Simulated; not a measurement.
Entries from a set of simulations; values are calculated unless marked as measured.

## Bands by layer and vacuum level of the (111) face of rock-salt YN (slab Y5N6)

The cell holds 11 atoms: 6 N and 5 Y. Cell: a = 3.449 Å, b = 3.449 Å, c = 27.079 Å, α = 90.0°, β = 90.0°, γ = 60.0°. It derives from YN. How the cell was made: not stoichiometric; both faces alike. Regions: L1, 1 atom (1 N); L2, 1 atom (1 Y); L3, 1 atom (1 N); mid, 1 atom (1 Y); rest, 7 atoms (3 Y and 4 N). Vacuum lies along c.

```yaml
method: DFT, PBE, plane-wave PAW, default files, scalar-relativistic
program: unnamed code
settings_of_one_run: cutoff 420 eV, 12×12×1 k-mesh, Fermi-Dirac occupations, smearing width 0.05 eV, collinear spin, photon energies (21.2, 100, 1486.7, 2150, 5950) eV, gaussian fwhm 0.35 eV, lorentzian fwhm at zero 0.05 eV, lorentzian slope 0.08 eV per eV, sample temperature 300 K, light linear, analyser angle 30 deg from the beam (unpolarised) or the polarisation (linear), emission gaussian fwhm 0.5 eV, emission angle 45 deg from the normal, DOS method Gaussian, spectral half width 0.15 eV, supercell matrix ([1, 0, 0], [0, 1, 0], [0, 0, 1]), primitive lattice ([3.44856, 0.0, 0.0], [1.72428, 2.98654, 0.0], [0.0, 0.0, 27.078686]) Å, paw, PAW set soft 2, starting moments 0.3 0 0.3 0 0.3 0 0.3 0 0.3 0 0.3 μB
cost: 2 runs, 10 s in all on 8 threads of INTEL XEON PLATINUM 8581C at 2.10GHz (Emerald Rapids), shared host (the runs of this entry)
notes: The run is spin-polarised, with a total moment of 2.97 μB a cell (absolute 3.13). The program’s warnings: moment headroom below auto and xc potential rough in thin density. At 1486.7 eV the valence spectrum has its highest listed peaks within 13 eV at 1.6 eV (Y 4d) and 11.8 eV (N 2s), and the deeper Y 4p line at 20.5 eV is higher still (without the spin–orbit splitting that a measurement shows).
work_function: 6.38 eV
y_4d_centre_of_the_filled_part_above_minus_10_ev_from_the_plotted_curve_middle: -1.90 eV
```

The Fermi level of the (111) face of rock-salt YN (slab Y5N6) lies 6.38 eV below the vacuum. Only the strongest levels a point were stored, too few to count surface states.

[Logs are printed without paths, hosts, clocks, repeated set-up lines and the standing remarks that a program may print on its own settings, such as how far it seeks lower states.]

[Hosts, paths, dates, database ids (printed as entryN), source tags and the programs' standing remarks are cut or masked in the printed files.]

[Maps of the electrostatic potential energy from the program leave out the sawtooth potential of an applied field or a dipole correction, so their vacuum need not be flat; work functions include it.]
